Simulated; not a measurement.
# Ni3Sn (Nisnite): which magnetic order is lowest

Wanted: the moments of Ni3Sn (Nisnite) and the energy of each order that was tried.

Calculated with an electronic-structure code; LDA; plane-wave spin-polarised DFT, collinear, default PAW files, self-consistent single point.

## 1. Starting point

Symmetry: Pm-3m, No. 221, cubic system. Conventional cell: a = 3.735 Å, b = 3.735 Å, c = 3.735 Å, α = 90.00°, β = 90.00°, γ = 90.00°. Ni has 4 Sn at 2.64 Å and 8 Ni at 2.64 Å nearest. Nearest to Sn lie 12 Ni at 2.64 Å. Farther neighbours are not listed.

Coordinates:

```cif
data_structure
_symmetry_space_group_name_H-M 'P 1'
_symmetry_Int_Tables_number 1
_cell_length_a 3.7349
_cell_length_b 3.7349
_cell_length_c 3.7349
_cell_angle_alpha 90.000
_cell_angle_beta 90.000
_cell_angle_gamma 90.000
_cell_volume 52.10
loop_
_atom_site_label
_atom_site_type_symbol
_atom_site_fract_x
_atom_site_fract_y
_atom_site_fract_z
_atom_site_occupancy
Ni1 Ni 0.00000 0.50000 0.50000 1
Ni2 Ni 0.50000 0.00000 0.50000 1
Ni3 Ni 0.50000 0.50000 0.00000 1
Sn4 Sn 0.00000 0.00000 0.00000 1
```

## 2. Run 1 (ferro +++)

The first start has every moment pointing the same way.

Contents of input.yaml:

```yaml
crystal:
  lattice:
    - [3.7349, 0.0, 0.0]
    - [0.0, 3.7349, 0.0]
    - [0.0, 0.0, 3.7349]
  atoms:
    - { symbol: Ni, position: [0.0, 0.5, 0.5], spin: 1.0 }
    - { symbol: Ni, position: [0.5, 0.0, 0.5], spin: 1.0 }
    - { symbol: Ni, position: [0.5, 0.5, 0.0], spin: 1.0 }
    - { symbol: Sn, position: [0.0, 0.0, 0.0] }
magnetization:
  spin_polarized: true
kpoints:
  mp_grid: { grid: [10, 10, 10] }
hamiltonian:
  xc: lda
scf:
  occupations: { method: fermi_dirac, width: 0.05 }
  lower_state_search: "off"
checkpoint:
  write: ground.run
  compress: false
  write_wavefunctions: false
  write_every: 100000
```

On the command line:

```sh
$ dft run input.yaml --threads 2 --pin off --max-ram 5120MiB --backend cpu --events-out ev --progress --plain --runs-dir out
```

Numbers of over 12 decimals in the logs are rounded to 6 here.

Log:

```text
Engine: dft, aarch64-unknown-linux-gnu
Pseudopotentials: kind: paw
Pseudopotential: Ni, paw, valence charge 18, recommended cutoff 420 eV (normal), Ni.paw
Pseudopotential: Sn, paw, valence charge 14, recommended cutoff 420 eV (normal), Sn.paw
Functional definition: SPW92
  exchange = slater_x
  correlation = pw_c
Crystal: 4 atoms, lattice volume = 52.100 Å³
Basis set: ecut = 420 eV, 1021 PW (Γ)
Bands: 43, of which v1, the nominal top of the filled ones, is band 34 counted from 1 (33 counted from 0)
Symmetry: 48 space group operations
Space group: Pm-3m (ITA 221), of the structure as read, at distance tolerance 3.7e-5 Å
Magnetic group: BNS 221.92 (UNI 1594), of the structure as read, at distance tolerance 3.7e-5 Å
k-points: 56 of 1000
Non-local potential: Ni, projectors of the file, l = 0: 3, l = 1: 2, l = 2: 3, l = 3: 1
Non-local potential: Sn, projectors of the file, l = 0: 2, l = 1: 2, l = 2: 2, l = 3: 2
PAW form: soft (Blöchl's): semilocal exchange-correlation on the pseudo side does not see the compensation charge
PAW frozen core: Ni, regenerated for the run's functional, and the local potential with it (the file was generated under x = pbe(κ = 0.804, μ = 0.219515), c = pbe(β = 0.066725))
PAW frozen core: Sn, regenerated for the run's functional, and the local potential with it (the file was generated under x = pbe(κ = 0.804, μ = 0.219515), c = pbe(β = 0.066725))
PAW one-centre angular grid: Ni, 590 points (default); XC on 64 Gauss nodes
PAW one-centre angular grid: Sn, 590 points (default); XC on 64 Gauss nodes
Initial density: superposition of atomic densities (chi_scale 0.1, normalization cell)
Starting moments: Σ|m| = 3 μB on 3 of 4 sites
Initial wavefunctions: pseudopotential atomic-orbital guess
Functional: x = slater, c = lda
SCF iter   1: F=—  HF=-23201.216326 eV  |F-HF|=—  |Δ(HF+E_count)|=         —  Δρ=1.40e-1 (↑3.20e-2 ↓1.40e-1)  dr2=7.43e0  dr2_m=3.09e0  M=0.478 μB ∫|m|=0.830 μB  β_m=0.30  ethr=3.10e-3  ⟨swp⟩=6.7  Hψ=18241  notcnv=0  defer=4
preconditioner: auto → Kerker (q_TF=auto, 2.852 Å⁻¹)  [metal: Δε(μ)=0.008 eV  Ē_g=13.059 eV  σ=0.050 eV  W_gap=0.04  n_scr=18 (ndim 8)  ℏωp=34.1 eV  f_vac=0.000  D(μ)=2.85/eV (n_scr^D=26)]
spin=Collinear: Kerker preconditioning applied to the charge; magnetization (m = ρ↑ − ρ↓) channel mixes plain (no charge-response kernel on spin).
SCF iter   2: F=—  HF=-23200.631709 eV  |F-HF|=—  |Δ(HF+E_count)|=   5.85e-1  Δρ=5.93e-2 (↑5.93e-2 ↓5.78e-2)  dr2=8.96e-1  dr2_m=1.51e0  M=0.480 μB ∫|m|=0.846 μB  β_m=0.30  ethr=3.10e-3  ⟨swp⟩=2.9  Hψ=8242  notcnv=0  defer=280
SCF iter   3: F=—  HF=-23200.522172 eV  |F-HF|=—  |Δ(HF+E_count)|=   1.10e-1  Δρ=5.66e-2 (↑3.98e-2 ↓5.66e-2)  dr2=8.18e-1  dr2_m=1.05e0  M=0.332 μB ∫|m|=0.669 μB  β_m=0.30  ethr=1.32e-3  ⟨swp⟩=2.3  Hψ=6519  notcnv=0  defer=268
SCF iter   4: F=—  HF=-23200.320660 eV  |F-HF|=—  |Δ(HF+E_count)|=   2.02e-1  Δρ=4.41e-2 (↑4.41e-2 ↓2.47e-2)  dr2=1.37e-1  dr2_m=5.59e-1  M=0.329 μB ∫|m|=0.625 μB  β_m=0.30  ethr=1.20e-3  ⟨swp⟩=3.0  Hψ=8525  notcnv=0  defer=268
SCF iter   5: F=—  HF=-23200.352509 eV  |F-HF|=—  |Δ(HF+E_count)|=   3.18e-2  Δρ=3.37e-2 (↑3.37e-2 ↓2.20e-2)  dr2=5.13e-2  dr2_m=3.69e-1  M=0.262 μB ∫|m|=0.527 μB  β_m=0.30  ethr=2.01e-4  ⟨swp⟩=2.1  Hψ=6501  notcnv=0  defer=249
SCF iter   6: F=—  HF=-23200.373768 eV  |F-HF|=—  |Δ(HF+E_count)|=   2.13e-2  Δρ=2.54e-2 (↑2.54e-2 ↓1.90e-2)  dr2=1.92e-2  dr2_m=2.34e-1  M=0.224 μB ∫|m|=0.453 μB  β_m=0.30  ethr=7.55e-5  ⟨swp⟩=2.1  Hψ=7564  notcnv=0  defer=249
SCF iter   7: F=—  HF=-23200.379852 eV  |F-HF|=—  |Δ(HF+E_count)|=   6.08e-3  Δρ=1.90e-2 (↑1.66e-2 ↓1.90e-2)  dr2=1.63e-3  dr2_m=1.51e-1  M=0.192 μB ∫|m|=0.390 μB  β_m=0.30  ethr=2.83e-5  ⟨swp⟩=1.6  Hψ=5724  notcnv=0  defer=249
SCF iter   8: F=—  HF=-23200.389492 eV  |F-HF|=—  |Δ(HF+E_count)|=   9.64e-3  Δρ=1.60e-2 (↑1.27e-2 ↓1.60e-2)  dr2=3.56e-3  dr2_m=9.81e-2  M=0.167 μB ∫|m|=0.336 μB  β_m=0.30  ethr=2.40e-6  ⟨swp⟩=2.0  Hψ=5999  notcnv=0  defer=249
Mixer restart at iter 8: flushing history
spin-set hold released at iteration 8 (site moments contracting): the magnetisation degrees of freedom join the quasi-Newton model from the next iteration; the mixer history was flushed
SCF iter   9: F=—  HF=-23200.395577 eV  |F-HF|=—  |Δ(HF+E_count)|=   6.08e-3  Δρ=1.25e-2 (↑1.06e-2 ↓1.25e-2)  dr2=1.28e-3  dr2_m=6.42e-2  M=0.147 μB ∫|m|=0.292 μB  β_m=0.53  ethr=2.40e-6  ⟨swp⟩=1.5  Hψ=5427  notcnv=0  defer=249
SCF iter  10: F=—  HF=-23200.407142 eV  |F-HF|=—  |Δ(HF+E_count)|=   1.16e-2  Δρ=5.43e-3 (↑1.38e-3 ↓5.43e-3)  dr2=5.43e-3  dr2_m=5.44e-3  M=0.063 μB ∫|m|=0.120 μB  β_m=0.52  ethr=1.88e-6  ⟨swp⟩=2.1  Hψ=7745  notcnv=0  defer=249
SCF iter  11: F=—  HF=-23200.407172 eV  |F-HF|=—  |Δ(HF+E_count)|=   2.94e-5  Δρ=2.10e-3 (↑2.10e-3 ↓5.87e-4)  dr2=1.00e-3  dr2_m=6.82e-4  M=0.029 μB ∫|m|=0.058 μB  β_m=0.76  ethr=1.88e-6  ⟨swp⟩=2.2  Hψ=9124  notcnv=0  defer=249
SCF iter  12: F=—  HF=-23200.407680 eV  |F-HF|=—  |Δ(HF+E_count)|=   5.09e-4  Δρ=1.49e-3 (↑1.49e-3 ↓4.60e-4)  dr2=1.06e-3  dr2_m=1.78e-4  M=0.015 μB ∫|m|=0.029 μB  β_m=0.88  ethr=1.47e-6  ⟨swp⟩=1.7  Hψ=4800  notcnv=0  defer=249
SCF iter  13: F=—  HF=-23200.407646 eV  |F-HF|=—  |Δ(HF+E_count)|=   3.44e-5  Δρ=1.14e-4 (↑1.14e-4 ↓7.28e-5)  dr2=2.24e-6  dr2_m=3.83e-6  M=0.002 μB ∫|m|=0.003 μB  β_m=0.83  ethr=1.47e-6  ⟨swp⟩=1.5  Hψ=5365  notcnv=0  defer=249
SCF iter  14: F=—  HF=-23200.407654 eV  |F-HF|=—  |Δ(HF+E_count)|=   7.60e-6  Δρ=1.35e-4 (↑5.11e-5 ↓1.35e-4)  dr2=8.75e-6  dr2_m=1.38e-6  M=0.001 μB ∫|m|=0.002 μB  β_m=0.91  ethr=3.30e-9  ⟨swp⟩=2.1  Hψ=8495  notcnv=0  defer=249
iter 15 did not close the SCF: its close was put off for a magnetic moment that had not settled (scf_convergence_deferred on its scf_iter line)
SCF iter  15: F=-23200.407654 eV  HF=-23200.407654 eV  |F-HF|=1.35e-8  |Δ(HF+E_count)|=   1.31e-8  Δρ=1.11e-5 (↑1.11e-5 ↓1.05e-5)  dr2=7.92e-9  dr2_m=5.31e-8  M=-0.000 μB ∫|m|=0.000 μB  β_m=0.85  ethr=1.47e-10  ⟨swp⟩=2.0  Hψ=15340  notcnv=0
iter 16 did not close the SCF: its close was put off for a magnetic moment that had not settled (scf_convergence_deferred on its scf_iter line)
SCF iter  16: F=-23200.407654 eV  HF=-23200.407654 eV  |F-HF|=1.98e-9  |Δ(HF+E_count)|=   3.33e-9  Δρ=4.99e-6 (↑1.90e-6 ↓4.99e-6)  dr2=3.47e-9  dr2_m=5.49e-9  M=-0.000 μB ∫|m|=0.000 μB  β_m=0.86  ethr=1.16e-11  ⟨swp⟩=1.5  Hψ=13114  notcnv=0
SCF iter  17: F=-23200.407654 eV  HF=-23200.407654 eV  |F-HF|=6.18e-11  |Δ(HF+E_count)|=   1.31e-9  Δρ=2.96e-7 (↑1.63e-7 ↓2.96e-7)  dr2=1.11e-10  dr2_m=1.02e-11  M=-0.000 μB ∫|m|=0.000 μB  ethr=5.10e-12  ⟨swp⟩=1.0  Hψ=11830  notcnv=0
WARN: the starting moments were not kept: the SCF closed with an absolute magnetisation of 6.0e-6 μB, where they sum to 3 μB in size (3 sites). That is at most 0.1 of that sum. Measured as dr2_m measures the in/out step, that magnetisation stands 2.1e-11 eV from none, at or under the dr2_threshold of 1.0e-7 eV: it is no larger than a step whose dr2_m would equal this threshold. The system may hold no moment; this SCF [...]
SCF 1 converged in 17 iterations: F = -23200.407654 eV  dr2 = 1.11e-10
  greatest PAW one-centre occupation: 1.002 electrons in one spin orbital (limit 2), on the Ni atom at site 0 (counted from 0), in its partial waves of l = 1
SCF converged after 17 iterations
Magnetization: -0.0000 μB (34.0000 up, 34.0000 down)
Absolute magnetization: 0.0000 μB (∫|ρ↑−ρ↓|, with the PAW one-centre terms)
Spin contamination: 0.0000 ħ² per cell (⟨S²⟩ above its minimum at these occupations)
Per-site moments (μB) at R_I (Å): [(-1.3356220784056795e-6, 1.089401), (-1.3356220784071666e-6, 1.089401), (-1.3356220780194538e-6, 1.089401), (2.3053698093639336e-7, 1.089401)]
Free energy (F): -23200.407654 eV
Harris-Foulkes:  -23200.407654 eV  (|F-HF|=6.18e-11)
Internal energy: -23200.389578 eV  (E = F + TS)
E sigma→0 (E₀):  -23200.398616 eV
Entropy (-TS):   -0.018076 eV (-4.519 meV/atom)
Fermi energy:    16.763100 eV
--- Per-component energies (eV) ---
  E_band       = -893.397374
  E_kinetic    = 1044.976452
  E_local      = -11640.067448  (includes V_loc(G=0)·N_el)
  E_nonlocal   = 1900.295028
  E_hartree    = 5093.691777
  E_xc         = -632.304096
  E_vxc        = -426.852207  (∫ρ·V_xc dr)
  E_paw        = -8699.467584  (= ΣΔE_a)
  E_vpaw       = -1959.134408  (= ΣTr[D̂ρ^β])
  E_aug_tail   = 0.001145  (compensation charges beyond the density's cutoff)
  E_ewald      = -10269.242111
  E_core_change = 1.727260  (= ΣΔE_core)
  E_smearing   = -0.018076  (= −TS)
  E_closure    = 0.000000  (closes the sum)
  Σ components = -23200.407654   (vs F -23200.407654, Δ=0.00e0)
```

It took 12 s on 2 threads of Arm Neoverse V1, shared host; peak memory 0.43 GiB.

The site moment vanishes on all atoms.

The run ends non-magnetic by the rule used here (no moment over 0.15 μB; the largest is 0.000).

## 3. Run 2 (antiferro q=(0,0,1/2) +−−++−)

Wavevectors q are in fractions of the reciprocal vectors of the first cell as typed.

Now an order with opposed moments, at the same cutoff and smearing.

This order needs a doubled cell of 8 atoms.

input.yaml, the sections that differ from step 2:

```yaml
crystal:
  lattice:
    - [3.7349, 0.0, 0.0]
    - [0.0, 3.7349, 0.0]
    - [0.0, 0.0, 7.4698]
  atoms:
    - { symbol: Ni, position: [0.0, 0.5, 0.25], spin: 1.0 }
    - { symbol: Ni, position: [0.0, 0.5, 0.75], spin: -1.0 }
    - { symbol: Ni, position: [0.5, 0.0, 0.25], spin: -1.0 }
    - { symbol: Ni, position: [0.5, 0.0, 0.75], spin: 1.0 }
    - { symbol: Ni, position: [0.5, 0.5, 0.0], spin: 1.0 }
    - { symbol: Ni, position: [0.5, 0.5, 0.5], spin: -1.0 }
    - { symbol: Sn, position: [0.0, 0.0, 0.0] }
    - { symbol: Sn, position: [0.0, 0.0, 0.5] }
kpoints:
  mp_grid: { grid: [10, 10, 5] }
output:
  write_density: true
  write_potential: true
  elf: true
  volumetric_format: npy
# magnetization, hamiltonian, scf, checkpoint: as in step 2
```

Log:

```text
[...]
Crystal: 8 atoms, lattice volume = 104.200 Å³
Basis set: ecut = 420 eV, 2041 PW (Γ)
Bands: 86, of which v1, the nominal top of the filled ones, is band 68 counted from 1 (67 counted from 0)
Symmetry: 8 space group operations
[...]
k-points: 63 of 500 (time reversal used)
[...]
Starting moments: Σ|m| = 6 μB on 6 of 8 sites
Starting magnetic order: antiferromagnet; a translation exchanges its spin sublattices: spin-degenerate at every k-point
[...]
SCF iter   1: F=—  HF=-46402.575624 eV  |F-HF|=—  |Δ(HF+E_count)|=         —  Δρ=9.73e-2 (↑9.73e-2 ↓9.73e-2)  dr2=1.49e1  dr2_m=5.38e0  M=0.000 μB ∫|m|=1.659 μB  β_m=0.30  ethr=3.10e-3  ⟨swp⟩=5.9  Hψ=19987  notcnv=0  defer=26
[...]
SCF iter  19: F=-46400.815307 eV  HF=-46400.815307 eV  |F-HF|=1.36e-9  |Δ(HF+E_count)|=   1.11e-9  Δρ=5.72e-7 (↑5.72e-7 ↓5.72e-7)  dr2=1.12e-9  dr2_m=2.08e-11  M=0.000 μB ∫|m|=0.000 μB  ethr=2.48e-11  ⟨swp⟩=1.3  Hψ=11155  notcnv=0
[...]
SCF 1 converged in 19 iterations: F = -46400.815307 eV  dr2 = 1.12e-9
[...]
SCF converged after 19 iterations
Magnetization: 0.0000 μB (68.0000 up, 68.0000 down)
Absolute magnetization: 0.0000 μB (∫|ρ↑−ρ↓|, with the PAW one-centre terms)
[...]
Per-site moments (μB) at R_I (Å): [(-2.7641102197229067e-7, 1.089401), (2.764110219722906e-7, 1.089401), (2.7641102384712435e-7, 1.089401), (-2.7641102384712435e-7, 1.089401), (4.08337144874924e-7, 1.089401), (-4.0833714487492387e-7, 1.089401), (2.0638743552676036e-8, 1.089401), (-2.063874355267604e-8, 1.089401)]
Free energy (F): -46400.815307 eV
[...]
Internal energy: -46400.779156 eV  (E = F + TS)
E sigma→0 (E₀):  -46400.797232 eV
Entropy (-TS):   -0.036151 eV (-4.519 meV/atom)
Fermi energy:    16.763094 eV
[...]
--- Band table (eV; the first three rows and the last of 126) ---
  k-point 0 ↑: bands = [... 64 lower, 16.3078, 16.4746, 16.7546, 16.7546, 16.7546, 16.7556, 20.5384, 20.5384, ... 14 higher]
  k-point 1 ↑: bands = [... 64 lower, 16.3282, 16.4356, 16.7547, 16.7555, 17.1070, 17.1070, 19.8542, 19.8542, ... 14 higher]
  k-point 2 ↑: bands = [... 64 lower, 16.3130, 16.3445, 16.7549, 16.7553, 17.8754, 17.8754, 18.8256, 18.8256, ... 14 higher]
  k-point 62 ↓: bands = [... 64 lower, 15.9973, 16.0970, 16.2565, 16.4154, 16.8298, 16.8298, 17.0809, 17.0809, ... 14 higher]
```

The job ended after 68 s (2 threads; peak memory 0.81 GiB).

The site moment vanishes on all atoms.

The run ends non-magnetic by the rule used here (no moment over 0.15 μB; the largest is 0.000).

## 4. Outcome

| Quantity | Value |
| --- | --- |
| lowest state found | non-magnetic |
| starts that kept a moment | 0 of 2 |

In words: None of the 2 starts keeps a moment, so these runs find no magnetism at this level; orders in larger cells may still exist. The runs' energies spread over under 0.001 meV an atom.

Caveats: Only free energies at a smearing of 0.05 eV are compared; with states at the Fermi level the differences shift at zero width. Only 1 distinct end states were reached, which is no proof of the ground state: further patterns and wavevectors are not in the ranking. The cell is a database entry; whether it is the phase that this substance takes at low temperature was not checked, so the results belong to this structure alone. The program's own search for lower states was off in the run that this rests on.

[Logs and program files are shortened in this print: banners, set-up blocks, solver, clock and traceback lines can be left out without a mark of their own.]

[Logs are printed without paths, hosts, clocks, repeated set-up lines and the standing remarks that a program may print on its own settings, such as how far it seeks lower states.]

[Hosts, paths, dates, database ids (printed as entryN), source tags and the programs' standing remarks are cut or masked in the printed files.]

[Where a cell is said to come from a database of computed structures, the database is the Materials Project.]
